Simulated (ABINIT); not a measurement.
# AgCl (Pm-3m): one start, several treatments of the self-energy, part 2 of 2

Wanted: the gap of AgCl (Pm-3m) under several approximations.

ABINIT 10.8.3; LDA and many-body steps on it, plane waves. Known limits of the many-body steps: not at the basis limit; d shell near the gap, gap tends to lie low; no spin-orbit coupling; coarse k mesh.

So far. Step 5 (G0W0, Hybertsen-Louie plasmon pole): Against G0W0 in ABINIT (4×4×4 mesh, 62 bands, screening to 141.5 eV, Godby-Needs plasmon pole), the gap moves by −0.133 eV. Step 6 (G0W0, Engel-Farid plasmon pole): Against G0W0 in ABINIT (4×4×4 mesh, 62 bands, screening to 141.5 eV, Godby-Needs plasmon pole), the gap moves by −0.126 eV.

### Step 7. One-shot COHSEX

This step: one-shot COHSEX on LDA, plane waves, norm-conserving pseudopotentials.

run.abi reads:

```
acell 3*1.0 Angstrom
rprim 
  3.433973000000 0.000000000000 0.000000000000
  0.000000000000 3.433973000000 0.000000000000
  0.000000000000 0.000000000000 3.433973000000
ntypat 2
znucl 47 17
natom 2
typat 1 2
xred 
  0.000000000000 0.000000000000 0.000000000000
  0.500000000000 0.500000000000 0.500000000000
pp_dirpath "pseudos"
pseudos "Ag.upf, Cl.upf"
ecut 39
ngkpt 4 4 4
nshiftk 1
shiftk 0 0 0
kptopt 1
chksymbreak 0
istwfk *1
occopt 1
irdwfk 1
optdriver 4
nband 62
gwcalctyp 7
ecutsigx 39
symsigma 1
nkptgw 2
kptgw 
  0.5000000000 0.0000000000 0.0000000000
  0.0000000000 0.0000000000 0.0000000000
bdgw 
  12 15
  11 16
ecuteps 5.2
irdscr 1
indata_prefix "in"
outdata_prefix "out"
tmpdata_prefix "tmp"
```

Started as:

```
> OMP_NUM_THREADS=1 mpirun -n 4 abinit run.abi > log
```

The log of the run:

```text
.Version 10.8.3 of ABINIT. v10.8.2 released Aug 2026.

 Symmetries : space group Pm -3 m (#221); Bravais cP (primitive cubic)
[... echo of the input left out ...]
== DATASET  1 ==================================================================
-   mpi_nproc: 4, omp_nthreads: 1 (-1 if OMP is not activated)

--- !DatasetInfo
iteration_state: {dtset: 1, }
dimensions: {natom: 2, nkpt: 10, mband: 62, nsppol: 1, nspinor: 1, nspden: 1, mpw: 3197, }
cutoff_energies: {ecut:  39.0, pawecutdg:  -1.0, }
[...]
Band     E0 <VxcDFT>   SigX SigC(E0)      Z dSigC/dE  Sig(E)    E-E0       E
[...]
15  13.687 -12.371  -7.117  -5.936   1.000   0.000 -13.053  -0.683  13.004
       16  13.687 -12.371  -7.117  -5.936   1.000   0.000 -13.053  -0.683  13.004

== END DATASET(S) ==============================================================
================================================================================

 -outvars: echo values of variables after computation  --------
           etotal      0.0000000000E+00
            nband          62
             nkpt          10
          spgroup         221
 [... the other variables as echoed above ...]

 Calculation completed.
```

This step gave:

```yaml
quasiparticle_gap_on_the_points_computed: 2.468 eV
starting_gap_on_the_mesh: 0.2732 eV
k_of_the_valence_top: 0.5, 0, 0
k_of_the_conduction_bottom: 0, 0, 0
least_direct_quasiparticle_gap_on_the_computed_points: 4.146 eV
```

Against G0W0 in ABINIT (4×4×4 mesh, 62 bands, screening to 141.5 eV, Godby-Needs plasmon pole), the gap moves by +0.764 eV.

### Step 8. One-shot Hartree-Fock

This step: one-shot Hartree-Fock on LDA, plane waves, norm-conserving pseudopotentials.

Edit run.abi of step 7 so:

```diff
@@ -24,4 +24,4 @@
 optdriver 4
-nband 62
-gwcalctyp 7
+nband 17
+gwcalctyp 5
 ecutsigx 39
@@ -35,4 +35,4 @@
   11 16
-ecuteps 5.2
-irdscr 1
+ixc_sigma 40
+fftgw 31
 indata_prefix "in"
```

The log of the run:

```text
.Version 10.8.3 of ABINIT. v10.8.2 released Aug 2026.

 Symmetries : space group Pm -3 m (#221); Bravais cP (primitive cubic)
[... echo of the input left out ...]
== DATASET  1 ==================================================================
-   mpi_nproc: 4, omp_nthreads: 1 (-1 if OMP is not activated)

--- !DatasetInfo
iteration_state: {dtset: 1, }
dimensions: {natom: 2, nkpt: 10, mband: 17, nsppol: 1, nspinor: 1, nspden: 1, mpw: 3197, }
cutoff_energies: {ecut:  39.0, pawecutdg:  -1.0, }
[...]
Band     E0 <VxcDFT>   SigX SigC(E0)      Z dSigC/dE  Sig(E)    E-E0       E
[...]
15  13.687 -12.371  -7.117   0.000   1.000   0.000  -7.117   5.253  18.940
       16  13.687 -12.371  -7.117   0.000   1.000   0.000  -7.117   5.253  18.940

== END DATASET(S) ==============================================================
================================================================================

 -outvars: echo values of variables after computation  --------
           etotal      0.0000000000E+00
            nband          17
             nkpt          10
          spgroup         221
 [... the other variables as echoed above ...]

 Calculation completed.
```

This step gave:

| Quantity | Value |
| --- | --- |
| quasiparticle gap on the points computed | 9.59 eV |
| starting gap on the mesh | 0.2732 eV |
| k of the valence top | 0.5, 0, 0 |
| k of the conduction bottom | 0, 0, 0 |
| least direct quasiparticle gap on the computed points | 10.57 eV |

Against G0W0 in ABINIT (4×4×4 mesh, 62 bands, screening to 141.5 eV, Godby-Needs plasmon pole), the gap moves by +7.886 eV.

### Step 9. Side by side

```tsv
run	mesh	bands	screening cutoff (eV)	DFT gap (eV)	gap on the mesh (eV)	direct (eV)	ε∞ used
G0W0, Godby-Needs plasmon pole	4×4×4	62	141.5	0.273	1.704	3.291	8.35
G0W0, Hybertsen-Louie plasmon pole	4×4×4	62	141.5	0.273	1.571	3.386	8.35
G0W0, Engel-Farid plasmon pole	4×4×4	62	141.5	0.273	1.578	3.234	8.35
one-shot COHSEX	4×4×4	62	141.5	0.273	2.468	4.146	8.35
one-shot Hartree-Fock	4×4×4	-	-	0.273	9.590	10.575	-
```

### Step 10. Results

| Item | Value |
| --- | --- |
| G0W0, Godby-Needs plasmon pole | 1.704 eV |
| G0W0, Hybertsen-Louie plasmon pole | 1.571 eV |
| G0W0, Engel-Farid plasmon pole | 1.578 eV |
| one-shot COHSEX | 2.468 eV |
| one-shot Hartree-Fock | 9.590 eV |
| known limits | not at the basis limit; d shell near the gap, gap tends to lie low; no spin-orbit coupling; coarse k mesh |

**Reading.** G0W0, Hybertsen-Louie plasmon pole: −0.133 eV against G0W0, Godby-Needs plasmon pole. G0W0, Engel-Farid plasmon pole: −0.126 eV against G0W0, Godby-Needs plasmon pole. One-shot COHSEX: +0.764 eV against G0W0, Godby-Needs plasmon pole. One-shot Hartree-Fock: +7.886 eV against G0W0, Godby-Needs plasmon pole. Bare exchange alone opens the gap to 9.59 eV; against G0W0, correlation takes back 7.89 eV. Static COHSEX lies above G0W0: it lacks the factor Z and overstates the Coulomb hole of the filled states. Bands and cutoff are finite, so the gap is not at the basis limit. The miss can reach some tenths of an eV and take either sign; the mesh is an error of its own. In the G0W0 runs levels were corrected at 2 k points alone, so a gap called «on the mesh» is the least over those, and an edge elsewhere would be missed. The 4×4×4 mesh is coarse for this cell, which bears on the long-range parts of exchange and screening. A d shell, filled or nearly so, lies near the gap. One-shot GW converges very slowly in bands there, not always from below, and on a semilocal start the gap tends to come out low; starts rich in exact exchange can overshoot instead. The many-body steps are scalar-relativistic: spin-orbit coupling is not in them.

[Paths, hosts, dates, memory and timing lines, banners, echoed tables and standing remarks are left out of the program output.]

[Logs are printed without paths, hosts, clocks, repeated set-up lines and the standing remarks that a program may print on its own settings, such as how far it seeks lower states.]

[Runs of the session that timed out or met a known fault of the program may be left out.]

[Hosts, paths, dates, database ids (printed as entryN), source tags and the programs' standing remarks are cut or masked in the printed files.]

[G0W0 gaps are taken among the corrected bands and points alone; a level outside them can change the order at an edge.]

[Where the unnamed code stands beside ABINIT at settings called matched, ABINIT's density can come from a denser mesh and the files from another edition; pairs whose starting gaps differed by over 0.03 eV were left out, so agreement reads better than it is.]
